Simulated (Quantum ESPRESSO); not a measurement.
# SiC (Moissanite 3C): phonons by level of theory

Aim: how far do the phonons of SiC (Moissanite 3C) hang on the functional and the potentials?

Program: Quantum ESPRESSO 7.5. Level of theory: DFT LDA, scalar-relativistic, plane waves, PseudoDojo norm-conserving pseudopotentials. Results are calculated unless marked as measured.

**What experiment says.**

For SiC, 3C polytype (zincblende) (single crystals from silicon oxide and carbon black reaction at 2800 K, annealed in air), “On melting of silicon carbide under pressure” (2012, arxiv:1210.3244) quotes earlier work: lattice constant a (a of cubic 3C-SiC starting crystals) 4.357 Å [Starting-material characterisation; no method, uncertainty or temperature given].

“Infrared properties of SiC particles” (1999, arxiv:astro-ph/9903031) quotes from earlier work for SiC, 3C (beta, cubic zinc blende) (literature average; scatter up to 0.2): ε∞ (high-frequency dielectric constant) 6.49 [average of published experimental values; polytype label garbled in the row, 3C inferred …].

For SiC, 3C (zinc blende) (high-purity CVD 3C-SiC wafer, 292 K), “Optical properties of silicon carbide for astrophysical applications I. New laboratory infrared reflectance spectra and optical constants” (2008, arxiv:0803.1210) gives, by FTIR reflectance, classical dispersion analysis: infrared mode (TO at Gamma) about 797.5 cm⁻¹ [TO position from reflectance band and dispersion fit; imperfect surface polish].

## Step 1: Set-up

Symmetry: F-43m, No. 216, cubic system. Conventional cell: a = 4.358 Å, b = 4.358 Å, c = 4.358 Å, α = 90.00°, β = 90.00°, γ = 90.00°. Si has 4 C at 1.89 Å nearest. Nearest to C lie 4 Si at 1.89 Å. Farther neighbours are not listed.

## Step 2: A probe with smearing

Before anything dear is run, a loose run with smearing shows whether this is a metal and how far the cell is from rest.

Contents of probe.in:

```
&control
   calculation = 'scf'
   prefix = 'x'
   outdir = './tmp'
   pseudo_dir = './pseudo'
   tprnfor = .true.
   tstress = .true.
   verbosity = 'high'
/
&system
   ibrav = 0
   nat = 2
   ntyp = 2
   ecutwfc = 82.0
   occupations = 'smearing'
   smearing = 'gaussian'
   degauss = 0.01
/
&electrons
   conv_thr = 1.0d-07
   mixing_beta = 0.7
   electron_maxstep = 100
/
ATOMIC_SPECIES
 Si     28.0850  Si.upf
 C      12.0110  C.upf
CELL_PARAMETERS angstrom
     0.000000000    2.179000000    2.179000000
     2.179000000    0.000000000    2.179000000
     2.179000000    2.179000000    0.000000000
ATOMIC_POSITIONS crystal
 Si     0.000000000   0.000000000   0.000000000
 C      0.250000000   0.250000000   0.250000000
K_POINTS automatic
 8 8 8 0 0 0
```

On the command line:

```
$ OMP_NUM_THREADS=1 mpirun -n 4 pw.x -nk 4 -in probe.in > probe.out
```

What it wrote:

```text
[banners, grids, parts of the stress and lines that vanish by symmetry left out]
Program PWSCF v.7.5
     Message from routine setup:
     using ibrav=0 with symmetry is DISCOURAGED, use correct ibrav instead
[...]
kinetic-energy cutoff     =      82.0000  Ry
     charge density cutoff     =     328.0000  Ry
     scf convergence threshold =      1.0E-07
[...]
Exchange-correlation= SLA  PW   NOGX NOGC
                           (   1   4   0   0   0   0   0)
[...]
24 Sym. Ops. (no inversion) found
[...]
(     0          1          0      )
                  (     0          0          1      )
[...]
( -0.0000000  1.0000000  0.0000000 )
                  ( -0.0000000  0.0000000  1.0000000 )
[...]
(     1          0         -1      )
                  (     0          0         -1      )
[...]
(  0.0000000  1.0000000 -0.0000000 )
[...]
(     1         -1          0      )
                  (     0         -1          0      )
[...]
(  0.0000000 -0.0000000  1.0000000 )
                  (  0.0000000 -1.0000000  0.0000000 )
[...]
number of k points=    29  Gaussian smearing, width (Ry)=  0.0100
[...]
End of self-consistent calculation
[...]
the Fermi energy is     9.9922 ev
!    total energy              =     -20.63318233 Ry
[...]
convergence has been achieved in   7 iterations
[...]
atom    1 type  1   force =    -0.00000000    0.00000000   -0.00000000
     atom    2 type  2   force =    -0.00000000   -0.00000000    0.00000000
[...]
Total force =     0.000000     Total SCF correction =     0.000000
[...]
total   stress  (Ry/bohr**3)                   (kbar)     P=      -49.90
[...]
XML data file, charge density, pseudopotentials, collected wavefunctions

   JOB DONE.
```

It took 2.9 s on 4 MPI ranks of Intel Xeon at 2.70GHz, shared host; 10 s of CPU time.

Numbers from this step:

```
volume per atom   : 10.35 Å³
pressure          : -4.99 GPa
gap on the k-mesh : 1.327 eV
```

A gap of 1.3 eV opens on this mesh, so the crystal is taken as an insulator; the start stands at -5.0 GPa.

## Step 3: Relaxing the cell and atoms

The relaxation runs at a cutoff a fifth above that of the response, since stress converges more slowly with the basis than frequencies do. Forces and stress are brought to rest with tight thresholds.

Contents of relax.in:

```
&control
   calculation = 'vc-relax'
   prefix = 'x'
   outdir = './tmp'
   pseudo_dir = './pseudo'
   tprnfor = .true.
   tstress = .true.
   forc_conv_thr = 2.0d-05
   etot_conv_thr = 1.0d-07
   nstep = 40
/
&system
   ibrav = 0
   nat = 2
   ntyp = 2
   ecutwfc = 98
   occupations = 'fixed'
   nbnd = 6
/
&electrons
   conv_thr = 1.0d-11
   mixing_beta = 0.7
   electron_maxstep = 100
/
&ions
/
&cell
   press_conv_thr = 0.2
/
ATOMIC_SPECIES
 Si     28.0850  Si.upf
 C      12.0110  C.upf
CELL_PARAMETERS angstrom
     0.000000000    2.179000000    2.179000000
     2.179000000    0.000000000    2.179000000
     2.179000000    2.179000000    0.000000000
ATOMIC_POSITIONS crystal
 Si     0.000000000   0.000000000   0.000000000
 C      0.250000000   0.250000000   0.250000000
K_POINTS automatic
 10 10 10 0 0 0
```

On the command line:

```
$ OMP_NUM_THREADS=1 mpirun -n 4 pw.x -nk 4 -in relax.in > relax.out
```

What it wrote:

```text
[banners, grids, parts of the stress and lines that vanish by symmetry left out]
[banner, memory and clock lines left out]
Program PWSCF v.7.5

[...]
kinetic-energy cutoff     =      98.0000  Ry
     charge density cutoff     =     392.0000  Ry
     scf convergence threshold =      1.0E-11
[...]
energy convergence thresh.=      1.0E-07
     force convergence thresh. =      2.0E-05
     press convergence thresh. =      2.0E-01
     Exchange-correlation= SLA  PW   NOGX NOGC
                           (   1   4   0   0   0   0   0)
[...]
24 Sym. Ops. (no inversion) found
[...]
number of k points=    47
[...]
End of self-consistent calculation
[...]
highest occupied, lowest unoccupied level (ev):     9.2524   10.5812
!    total energy              =     -20.63330537 Ry
[...]
convergence has been achieved in  13 iterations
[...]
atom    1 type  1   force =     0.00000000   -0.00000000    0.00000000
     atom    2 type  2   force =     0.00000000    0.00000000    0.00000000
     Total force =     0.000000     Total SCF correction =     0.000000
[...]
total   stress  (Ry/bohr**3)                   (kbar)     P=      -48.93
[...]
number of bfgs steps    =   0
[...]
CELL_PARAMETERS (angstrom)
[...]
ATOMIC_POSITIONS (crystal)
Si              -0.0000000000        0.0000000000       -0.0000000000
C                0.2500000000        0.2500000000        0.2500000000
[...]
New effective cutoffs (rho, wfc):  397.75   99.64
[...]
End of self-consistent calculation
[...]
highest occupied, lowest unoccupied level (ev):     9.5684   10.8769
!    total energy              =     -20.63382118 Ry
[...]
convergence has been achieved in  10 iterations
[...]
atom    1 type  1   force =    -0.00000000   -0.00000000    0.00000000
     atom    2 type  2   force =    -0.00000000    0.00000000    0.00000000
     Total force =     0.000000     Total SCF correction =     0.000000
[...]
total   stress  (Ry/bohr**3)                   (kbar)     P=        6.12
[...]
number of bfgs steps    =   1
[...]
CELL_PARAMETERS (angstrom)
[...]
ATOMIC_POSITIONS (crystal)
Si              -0.0000000000        0.0000000000       -0.0000000000
C                0.2500000000        0.2500000000        0.2500000000
[...]
New effective cutoffs (rho, wfc):  397.02   99.46
[...]
End of self-consistent calculation
[...]
highest occupied, lowest unoccupied level (ev):     9.5334   10.8441
!    total energy              =     -20.63382872 Ry
[...]
convergence has been achieved in  10 iterations
[...]
atom    1 type  1   force =    -0.00000000    0.00000000   -0.00000000
     atom    2 type  2   force =    -0.00000000   -0.00000000    0.00000000
     Total force =     0.000000     Total SCF correction =     0.000000
[...]
total   stress  (Ry/bohr**3)                   (kbar)     P=       -0.20
[...]
number of bfgs steps    =   2
[...]
small trust_radius: resetting bfgs history
[...]
CELL_PARAMETERS (angstrom)
[...]
ATOMIC_POSITIONS (crystal)
Si              -0.0000000000       -0.0000000000        0.0000000000
C                0.2500000000        0.2500000000        0.2500000000
[...]
New effective cutoffs (rho, wfc):  397.05   99.47
[...]
End of self-consistent calculation
[...]
highest occupied, lowest unoccupied level (ev):     9.5347   10.8453
!    total energy              =     -20.63382873 Ry
[...]
convergence has been achieved in   7 iterations
[...]
atom    1 type  1   force =    -0.00000000    0.00000000    0.00000000
     atom    2 type  2   force =     0.00000000   -0.00000000   -0.00000000
     Total force =     0.000000     Total SCF correction =     0.000000
[...]
total   stress  (Ry/bohr**3)                   (kbar)     P=        0.03
[...]
bfgs converged in   4 scf cycles and   3 bfgs steps
[...]
End of BFGS Geometry Optimization
     Final enthalpy           =     -20.6338287306 Ry
     File ./tmp/x.bfgs deleted, as requested
[...]
CELL_PARAMETERS (angstrom)
[...]
ATOMIC_POSITIONS (crystal)
Si              -0.0000000000       -0.0000000000        0.0000000000
C                0.2500000000        0.2500000000        0.2500000000
[...]
Final scf calculation at the relaxed structure.
[...]
kinetic-energy cutoff     =      98.0000  Ry
     charge density cutoff     =     392.0000  Ry
     scf convergence threshold =      1.0E-13
[...]
press convergence thresh. =      2.0E-01
     Exchange-correlation= SLA  PW   NOGX NOGC
                           (   1   4   0   0   0   0   0)
[...]
24 Sym. Ops. (no inversion) found
[...]
number of k points=    47
[...]
c_bands:  1 eigenvalues not converged
     c_bands:  1 eigenvalues not converged
     c_bands:  1 eigenvalues not converged
     c_bands:  1 eigenvalues not converged
[...]
c_bands:  1 eigenvalues not converged
[...]
End of self-consistent calculation
[...]
highest occupied, lowest unoccupied level (ev):     9.5347   10.8453
!    total energy              =     -20.63382830 Ry
[...]
convergence has been achieved in  21 iterations
[...]
atom    1 type  1   force =    -0.00000000    0.00000000    0.00000000
     atom    2 type  2   force =     0.00000000    0.00000000    0.00000000
     Total force =     0.000000     Total SCF correction =     0.000000
[...]
total   stress  (Ry/bohr**3)                   (kbar)     P=        0.04
[...]
XML data file, charge density, pseudopotentials, collected wavefunctions
```

The job ended after 35 s (4 MPI ranks; 2.3 min of CPU time).

Step by step:

```
step  energy less that of the first step (eV)  largest force (eV/Å)  pressure (GPa)  volume (Å³)
   1                                   0.0000                0.0000           -4.89        20.69
   2                                  -0.0070                0.0000            0.61        20.18
   3                                  -0.0071                0.0000           -0.02        20.24
   4                                  -0.0071                0.0000            0.00        20.23
   5                                  -0.0071                0.0000            0.00        20.23
```

```
conventional cell, symmetrised  before  after  change
                         a (Å)   4.358  4.326  -0.7 %
                         b (Å)   4.358  4.326  -0.7 %
                         c (Å)   4.358  4.326  -0.7 %
              volume (Å³/atom)   10.35  10.12  -2.2 %
```

The relaxed structure:

```xyz
2
Lattice="0.0000 2.1628 2.1628 2.1628 0.0000 2.1628 2.1628 2.1628 0.0000" Properties=species:S:1:pos:R:3 pbc="T T T"
Si    0.0000    0.0000    0.0000
C     1.0814    1.0814    1.0814
```

The last row of the table of steps is pw.x's closing run on a basis chosen anew for the final cell, so its energy can jump.

Read from the output:

```
volume per atom   : 10.12 Å³
pressure          : 0.004 GPa
gap on the k-mesh : 1.311 eV
```

The volume changes by -2.2 % from the cell with which this run began.

## Step 4: Self-consistent run for the response

Perturbation theory inherits every error of the wavefunctions, so the threshold is set near the limit of the arithmetic. With a gap, occupations are fixed, which also allows the response to an electric field.

Contents of scf.in:

```
&control
   calculation = 'scf'
   prefix = 'x'
   outdir = './tmp'
   pseudo_dir = './pseudo'
   tprnfor = .true.
   tstress = .true.
/
&system
   ibrav = 0
   nat = 2
   ntyp = 2
   ecutwfc = 82.0
   occupations = 'fixed'
   nbnd = 6
/
&electrons
   conv_thr = 1.0d-12
   mixing_beta = 0.7
   electron_maxstep = 100
/
ATOMIC_SPECIES
 Si     28.0850  Si.upf
 C      12.0110  C.upf
CELL_PARAMETERS angstrom
     0.000000000    2.162793319    2.162793319
     2.162793319    0.000000000    2.162793319
     2.162793319    2.162793319    0.000000000
ATOMIC_POSITIONS crystal
 Si     0.000000000   0.000000000   0.000000000
 C      0.250000000   0.250000000   0.250000000
K_POINTS automatic
 10 10 10 0 0 0
```

On the command line:

```
$ OMP_NUM_THREADS=1 mpirun -n 4 pw.x -nk 4 -in scf.in > scf.out
```

What it wrote:

```text
[banners, grids, parts of the stress and lines that vanish by symmetry left out]
[banner, memory and clock lines left out]
Program PWSCF v.7.5

[...]
kinetic-energy cutoff     =      82.0000  Ry
     charge density cutoff     =     328.0000  Ry
     scf convergence threshold =      1.0E-12
[...]
Exchange-correlation= SLA  PW   NOGX NOGC
                           (   1   4   0   0   0   0   0)
[...]
24 Sym. Ops. (no inversion) found
[...]
number of k points=    47
[...]
End of self-consistent calculation
[...]
highest occupied, lowest unoccupied level (ev):     9.5348   10.8453
!    total energy              =     -20.63378358 Ry
[...]
convergence has been achieved in  20 iterations
[...]
atom    1 type  1   force =     0.00000000   -0.00000000   -0.00000000
     atom    2 type  2   force =    -0.00000000    0.00000000    0.00000000
     Total force =     0.000000     Total SCF correction =     0.000000
[...]
total   stress  (Ry/bohr**3)                   (kbar)     P=       -0.69
[...]
XML data file, charge density, pseudopotentials, collected wavefunctions
```

Run time: 11 s. Hardware: 4 MPI ranks; 43 s of CPU time.

Read from the output:

```yaml
pressure: -0.06900 GPa
gap_on_the_k_mesh: 1.310 eV
```

The cell stands at -0.069 GPa, close enough for phonons.

(Part 1 of 4 ends here.)

[Host names and launcher messages were left out of these logs when they were recorded.]

[Logs are printed without paths, hosts, clocks, repeated set-up lines and the standing remarks that a program may print on its own settings, such as how far it seeks lower states.]

[Hosts, paths, dates, database ids (printed as entryN), source tags and the programs' standing remarks are cut or masked in the printed files.]
